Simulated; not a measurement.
# V_Na (0) in a 56-atom cell of Na2WO4 (Fd-3m), part 2 of 2

Wanted: the geometry of V_Na at charge 0 in Na2WO4 (Fd-3m), and the states that it brings. We take a cell of 56 host atoms with 1 Na taken out.

Plane-wave PAW DFT, PBEsol and r2SCAN; relaxation and single points of a defect supercell.

So far: Starting point; Relaxing the atoms, PBEsol.

### 3. Single point

Level of this step: plane-wave PAW DFT, PBEsol; single point of a neutral defect supercell on the structure relaxed with PBEsol.

Defect states can disperse in a cell of this size, so the energy is taken again at a 2×2×2 shifted mesh, on the relaxed structure. This run also reports how far each state near the gap is spread, and the spin density at the nuclei.

The sampling is now a 2×2×2 shifted mesh.

The input, q0_M1.point/input.yaml:

```yaml
crystal:
  checkpoint: "../q0_M1.relax.run"
  host: checkpoint
basis:
  ecutwfc: 420
  xc_grid: 2
hamiltonian:
  xc: pbesol
kpoints:
  mp_grid: { grid: [2, 2, 2], shift: [0.5, 0.5, 0.5] }
magnetization:
  spin_polarized: true
  initial_magnetization: 1
  spin_locking: { lock_magnetization: hard }
scf:
  occupations: { method: fermi_dirac, width: 0.01 }
  max_iter: 80
output:
  forces: true
  eigenvalues: true
  charged_corrections:
    epsilon: 2.87
    static_epsilon: 6.09
    defect_position: [0.875, 0.375, 0.625]
  eigenstates: { localisation: true }
  populations: true
  efg: {}
checkpoint:
  read: "../q0_M1.relax.run"
  write: "../q0_M1.point.run"
  compress: false
  write_wavefunctions: false
  write_every: 100000
```

Command:

```
$ dft run input.yaml --threads 4 --pin off --max-ram 7536MiB --backend cpu --events-out ev --progress --plain --runs-dir out
```

Numbers of over 12 decimals in the logs are rounded to 6 here.

Log:

```text
[...]
crystal.checkpoint: the structure is that of <dir>, a `relax` run, at its step 7: its result, under pbesol at a charge of 0 e; 55 atoms read, 0 with a starting moment; crystal.structure_sha256 for this input is
W: output.efg is read without spin–orbit coupling, which moves field gradients at and beside such atoms by some per cent and up to a factor of two; PAW files take it under magnetization.noncollinear and magnetization.spin_orbit
[...]
Crystal: 55 atoms, lattice volume = 755.835 Å³
Basis set: ecut = 420 eV, 14771 PW (Γ), exchange–correlation on 128×128×128 points (8 copies of the dense FFT grid, shifted against one another)
Bands: 275, of which v1, the nominal top of the filled ones, is band 220 counted from 1 (219 counted from 0)
Symmetry: 1 space group operations
[...]
k-points: 4 of 8 (time reversal used)
[...]
Stability of the state it starts from, as read at its close in the collinear treatment: not read negative (Ritz values of 1 − χ₀K, real part plus size of imaginary part, from 0.79 to 0.90, by its mixing steps under no symmetry); [...]
Starting moments: Σ|m| = 1 μB on 55 of 55 sites; this step starts from the density that it was given
[...]
iter 1 solved again at ethr=5.75e-5 eV; its pass at ethr=3.10e-3 eV (dr2=2.52e-1 eV) is discarded
SCF iter   1: F=—  HF=-122172.273464 eV  |F-HF|=—  |Δ(HF+E_count)|=         —  Δρ=5.39e-3 (↑2.68e-5 ↓5.39e-3)  dr2=2.52e-1  dr2_m=5.03e-2  M=1.000 μB ∫|m|=1.220 μB  β_m=0.30  ethr=5.75e-5  ⟨swp⟩=4.0  Hψ=12586  notcnv=0
[...]
spin=Collinear: Kerker preconditioning applied to the charge; magnetization (m = ρ↑ − ρ↓) channel mixes plain (no charge-response kernel on spin).
SCF iter   2: F=—  HF=-122172.264516 eV  |F-HF|=—  |Δ(HF+E_count)|=   8.95e-3  Δρ=1.35e-3 (↑9.22e-4 ↓1.35e-3)  dr2=2.05e-2  dr2_m=2.41e-3  M=1.000 μB ∫|m|=1.206 μB  β_m=0.29  ethr=5.74e-5  ⟨swp⟩=2.0  Hψ=2665  notcnv=0
[...]
SCF iter  22: F=-122172.263086 eV  HF=-122172.263086 eV  |F-HF|=1.57e-9  |Δ(HF+E_count)|=  2.91e-10  Δρ=4.20e-7 (↑2.09e-7 ↓4.20e-7)  dr2=2.72e-9  dr2_m=4.20e-10  M=1.000 μB ∫|m|=1.203 μB  ethr=2.33e-12  ⟨swp⟩=2.0  Hψ=3605  notcnv=0
SCF 1 converged in 22 iterations: F = -122172.263086 eV  dr2 = 2.72e-9
[...]
SCF converged after 22 iterations
[...]
Magnetization: 1.0000 μB (220.0000 up, 219.0000 down)
Absolute magnetization: 1.2031 μB (∫|ρ↑−ρ↓|, with the PAW one-centre terms)
[...]
Per-site moments (μB) at R_I (Å): [(5.691620611128111e-5, 0.959680), (6.15493854276153e-5, 0.980348), (5.5561346032595514e-5, 0.959738), [... 52 left out ...]
Free energy (F): -122172.263086 eV
[...]
Internal energy: -122172.250136 eV  (E = F + TS)
E sigma→0 (E₀):  -122172.256611 eV
Entropy (-TS):   -0.012950 eV (-0.235 meV/atom)
Fermi energy:    4.105638 (↑ 6.706621, ↓ 4.105603) eV
[...]
--- Forces (eV/Å), atoms counted from 1 ---
  atom   1  Na     0.01710605    -0.00728939     0.01107333
  atom   2  Na     0.00183068     0.01841992    -0.00743548
  atom   3  Na    -0.01718920     0.00708993    -0.00966812
  [... 3 atoms left out ...]
  atom   7  Na     0.00851562    -0.01738572    -0.01105729
  [... 5 atoms left out ...]
  atom  13  Na     0.00500103     0.00469738    -0.01410668
  atom  14  Na    -0.00513803    -0.00542937     0.01375073
  [... 12 atoms left out ...]
  atom  27  O      0.00332538    -0.01266207     0.01051553
  atom  28  O      0.00617313    -0.00279318     0.01639863
  [... 9 atoms left out ...]
  atom  38  O      0.07679111     0.06959915     0.07220467
  [... 3 atoms left out ...]
  atom  42  O      0.00141159     0.00450100    -0.01593164
  [... 3 atoms left out ...]
  atom  46  O      0.00133587    -0.00095075    -0.01041366
  [... 7 atoms left out ...]
  atom  54  O     -0.07800836    -0.07089481    -0.07402846
  [... 1 atom left out ...]
  max |Σ_I F_I| component: 2.16e-5 eV/Å
--- PAW observables at the nuclei: V_zz in 10²¹ V/m², potentials from the cell's mean, atoms counted from 1 ---
  [... 4 lines on atoms farther from the defect left out ...]
  atom   3  Na V_zz =    +0.976200   η = 0.2308   by run symmetry: allowed
            electrostatic potential = -979.637092 V   contact ρ = 5875.973539 e/Å³   contact ρ_s (e/Å³): all electrons -0.007547, valence -0.007131
  [... 6 lines on atoms farther from the defect left out ...]
  atom   7  Na V_zz =    +0.975036   η = 0.2363   by run symmetry: allowed
[...]
atom  13  Na V_zz =    +0.972351   η = 0.2506   by run symmetry: allowed
[...]
atom  14  Na V_zz =    +0.972547   η = 0.2501   by run symmetry: allowed
[...]
atom  27  O  V_zz =    -1.306443   η = 0.0517   by run symmetry: allowed
[...]
atom  28  O  V_zz =    -1.357786   η = 0.1112   by run symmetry: allowed
[...]
atom  38  O  V_zz =    -1.050593   η = 0.2819   by run symmetry: allowed
[...]
atom  42  O  V_zz =    -1.327232   η = 0.0722   by run symmetry: allowed
[...]
atom  46  O  V_zz =    -1.340056   η = 0.0945   by run symmetry: allowed
[...]
atom  54  O  V_zz =    -1.048488   η = 0.2872   by run symmetry: allowed
[...]
--- Band table (eV; the first three rows and the last of 8) ---
[...]
[... further k-points left out ...]
--- Löwdin populations: 55 sites ---
  site symbol       q [e]    m [muB]
     0     Na      8.2599    -0.0008
     1     Na      8.2622    -0.0006
     2     Na      8.2599    -0.0008
  [... 3 atoms left out ...]
     6     Na      8.2598    -0.0008
  [... 5 atoms left out ...]
    12     Na      8.2603    -0.0009
    13     Na      8.2603    -0.0009
  [... 12 atoms left out ...]
    26      O      6.6585     0.0620
    27      O      6.6577     0.0646
  [... 9 atoms left out ...]
    37      O      6.6617     0.0475
  [... 3 atoms left out ...]
    41      O      6.6583     0.0631
  [... 3 atoms left out ...]
    45      O      6.6577     0.0636
  [... 7 atoms left out ...]
    53      O      6.6617     0.0473
  [... 1 atom left out ...]
  spilling = 0.004620 (of n_electrons = 439.000000)
```

The job ended after 3.9 min (4 threads of Arm Neoverse V1, shared host; peak memory 4.2 GiB).

Under PBEsol at a 2×2×2 shifted mesh the largest force component on this structure is 0.17 eV/Å, so it isn't at rest in these settings.

From eigenstates.tsv, first k-point; energies on the run's zero. The participation number counts the atoms that a state is spread over, of 55; bands count from 0.

```tsv
spin	band	energy (eV)	occupation	participation	largest share on	share
down	213	4.008	1.00	23.6	O31	0.06
down	214	4.017	1.00	20.4	O50	0.12
down	215	4.044	1.00	24.1	O27	0.08
down	216	4.053	0.99	16.4	O54	0.13
down	217	4.069	0.98	28.6	O38	0.06
down	218	4.087	0.87	22.3	O38	0.10
down	219	4.122	0.16	21.5	O32	0.07
down	220	9.392	0.00	17.8	W17	0.14
down	221	9.393	0.00	16.4	W22	0.14
down	222	9.418	0.00	22.1	W17	0.09
down	223	9.427	0.00	21.6	W18	0.09
up	214	3.957	1.00	26.3	O50	0.08
up	215	3.968	1.00	21.7	O38	0.10
up	216	3.969	1.00	27.7	O46	0.06
up	217	4.010	1.00	25.6	O38	0.08
up	218	4.027	1.00	28.7	O33	0.06
up	219	4.030	1.00	28.3	O30	0.05
up	220	9.380	0.00	21.1	W17	0.11
up	221	9.383	0.00	14.7	W17	0.16
up	222	9.404	0.00	22.6	W17	0.08
up	223	9.416	0.00	21.5	W18	0.09
up	224	9.418	0.00	22.0	W22	0.08
```

Valence electrons by atom (Löwdin), nearest atoms first, with the excess over far atoms of the same element, which can also hold differences between inequivalent host sites (the log counts sites from 0):

```tsv
atom	distance from the centre (Å)	electrons	excess
O54	2.51	6.662	-0.067
O38	2.51	6.662	-0.067
O46	2.52	6.658	-0.071
O42	2.52	6.658	-0.070
O28	2.53	6.658	-0.071
O27	2.53	6.658	-0.070
Na14	3.08	8.260	-0.004
Na13	3.09	8.260	-0.004
```

The largest moments in the atoms' spheres: O28 0.05, O46 0.05, O42 0.05, O27 0.05, O51 0.05, O32 0.05 μB.

Isotropic hyperfine couplings from the contact spin densities (Fermi contact term with core polarisation, no dipolar part), the largest:

```tsv
atom	isotope	distance from the centre (Å)	contact spin density (e/Å³)	A (MHz)
W16	183W	3.87	-0.276	-7.7
W23	183W	3.87	-0.275	-7.7
W20	183W	3.87	-0.272	-7.6
W19	183W	3.87	-0.271	-7.6
W18	183W	3.85	-0.227	-6.3
W21	183W	3.85	-0.226	-6.3
W22	183W	5.92	-0.150	-4.2
W17	183W	5.93	-0.150	-4.2
Na13	23Na	3.09	-0.00776	-1.4
Na14	23Na	3.08	-0.00776	-1.4
```

### 4. Single point on the relaxed structure, r2SCAN

r2SCAN on the same structure is run to see how far the result rests on the functional, though not on the errors that semilocal functionals share; the sampling changes too, to one point at (¼, ¼, ¼), so differences hold both changes.

The sampling is now one point at (¼, ¼, ¼).

The input, q0_M1.r2scan/input.yaml:

```yaml
crystal:
  checkpoint: "../q0_M1.relax.run"
  host: checkpoint
basis:
  ecutwfc: 500
  xc_grid: 2
hamiltonian:
  xc: r2scan
kpoints:
  mp_grid: { grid: [1, 1, 1], shift: [0.25, 0.25, 0.25] }
magnetization:
  spin_polarized: true
  initial_magnetization: 1
  spin_locking: { lock_magnetization: hard }
scf:
  occupations: { method: fermi_dirac, width: 0.01 }
  max_iter: 80
output:
  forces: true
  eigenvalues: true
  charged_corrections:
    epsilon: 2.87
    static_epsilon: 6.09
    defect_position: [0.875, 0.375, 0.625]
checkpoint:
  write: "../q0_M1.r2scan.run"
  compress: false
  write_wavefunctions: false
  write_every: 100000
```

Log:

```text
[...]
Warning: This run holds its total moment fixed (magnetization.spin_locking.lock_magnetization: hard) and mixes its density by anderson or broyden (scf.mixing.algorithm, typed or taken by auto). [...]
[...]
Crystal: 55 atoms, lattice volume = 755.835 Å³
Basis set: ecut = 500 eV, 19213 PW (Γ), exchange–correlation on 144×144×144 points (8 copies of the dense FFT grid, shifted against one another)
Bands: 275, of which v1, the nominal top of the filled ones, is band 220 counted from 1 (219 counted from 0)
Symmetry: 1 space group operations
[...]
k-points: 1
[...]
Starting moments: Σ|m| = 1 μB on 55 of 55 sites
[...]
Fermi energy:    3.789796 (↑ 6.580615, ↓ 3.789795) eV
[...]
--- Forces (eV/Å), atoms counted from 1 ---
  atom   1  Na     0.01707519     0.00759109    -0.00763839
  atom   2  Na     0.00676056     0.00100283     0.00552879
  atom   3  Na    -0.01755246    -0.00770002     0.00864220
  [... 3 atoms left out ...]
  atom   7  Na    -0.00699511    -0.01816963     0.00769116
  [... 5 atoms left out ...]
  atom  13  Na     0.01171667     0.01268271    -0.00995697
  atom  14  Na    -0.01266744    -0.01320972     0.00975534
  [... 12 atoms left out ...]
  atom  27  O     -0.06962894     0.03949223     0.06269847
  atom  28  O      0.05378802    -0.07177287     0.06461756
  [... 9 atoms left out ...]
  atom  38  O     -0.03564120    -0.04373180    -0.03128905
  [... 3 atoms left out ...]
  atom  42  O      0.07155296    -0.04446423    -0.06512206
  [... 3 atoms left out ...]
  atom  46  O     -0.04918755     0.07019782    -0.06121020
  [... 7 atoms left out ...]
  atom  54  O      0.03486669     0.04228038     0.02984761
  [... 1 atom left out ...]
  max |Σ_I F_I| component: 3.62e-3 eV/Å
--- Band table (eV) ---
[...]
[key lines of the parts left out:]
SCF converged after 23 iterations
Magnetization: 1.0000 μB (220.0000 up, 219.0000 down)
Free energy (F): -123744.413290 eV
```

Elapsed: 2.3 min, on 4 threads; peak memory 3.1 GiB; 8.9 min of CPU time.

Under r2SCAN at one point at (¼, ¼, ¼) the largest force component on this structure is 0.11 eV/Å, so it isn't at rest in these settings. Filled and empty levels lie 0.03 eV apart, against 0.00 eV under PBEsol at the same k-points.

The largest moments in the atoms' spheres: O28 0.07, O46 0.06, O42 0.06, O27 0.06, O51 0.06, O32 0.06 μB.

### 5. What came out

```yaml
charge: 0
total_moment: 1.00 μB, locked in the input
energy_gained_in_the_first_finished_relaxation_of_this_state_as_set_up: 1.71 eV, from the randomly displaced start
largest_displacement_from_the_ideal_sites_pbesol: 0.14 Å
atoms_nearest_to_the_centre_pbesol: O 2.51, O 2.51, O 2.52, O 2.52, O 2.53, O 2.53 Å
states_at_the_filling_edge: filled in part
largest_moment_in_an_atom_s_sphere: 0.05 μB on O28; 5 others come within a tenth of that
largest_moment_in_an_atom_s_sphere: 0.07 μB on O28; 3 others come within a tenth of that
```

**Reading.** At charge 0 the cell relaxes by 1.71 eV from its start (a figure that depends in part on that start) in its first finished relaxation; after the last one (PBEsol) atoms stand up to 0.14 Å from the ideal sites. place-levels (PBEsol) holds charge 0 at 1 μB, and puts (+1/0) at 0.00 eV (with band filling) and (0/−1) at 0.26 eV above the valence top, with a gap of 4.98 eV. The energy fell by 1.707 eV from the randomly displaced start; against the sites as typed, Na14 ends farthest off, by 0.14 Å, once the mean shift is taken out. Under PBEsol at a 2×2×2 shifted mesh the largest force component on this structure is 0.17 eV/Å, so it isn't at rest in these settings. Under PBEsol at a 2×2×2 shifted mesh, some levels at the filling edge are filled in part, under a smearing of 0.01 eV. Under PBEsol the spin or a carrier reads as spread out; as far as it is, those hyperfine couplings shrink as the cell grows and aren't those of a centre alone. What this leaves open: PBEsol makes the gap too small and tends to spread out bound carriers; spin–orbit coupling, which can matter with heavy atoms, is left out; force components of up to 0.17 eV/Å remain in a run at the final settings.

[Logs are printed without paths, hosts, clocks, repeated set-up lines and the standing remarks that a program may print on its own settings, such as how far it seeks lower states.]

[Hosts, paths, dates, database ids (printed as entryN), source tags and the programs' standing remarks are cut or masked in the printed files.]

[A defect's name tells the site on which it was built; relaxed atoms can leave that site.]

[For some hosts the program warned that the k-mesh of the response run may be too coarse for force constants and the static dielectric constant; such warnings are not shown here.]
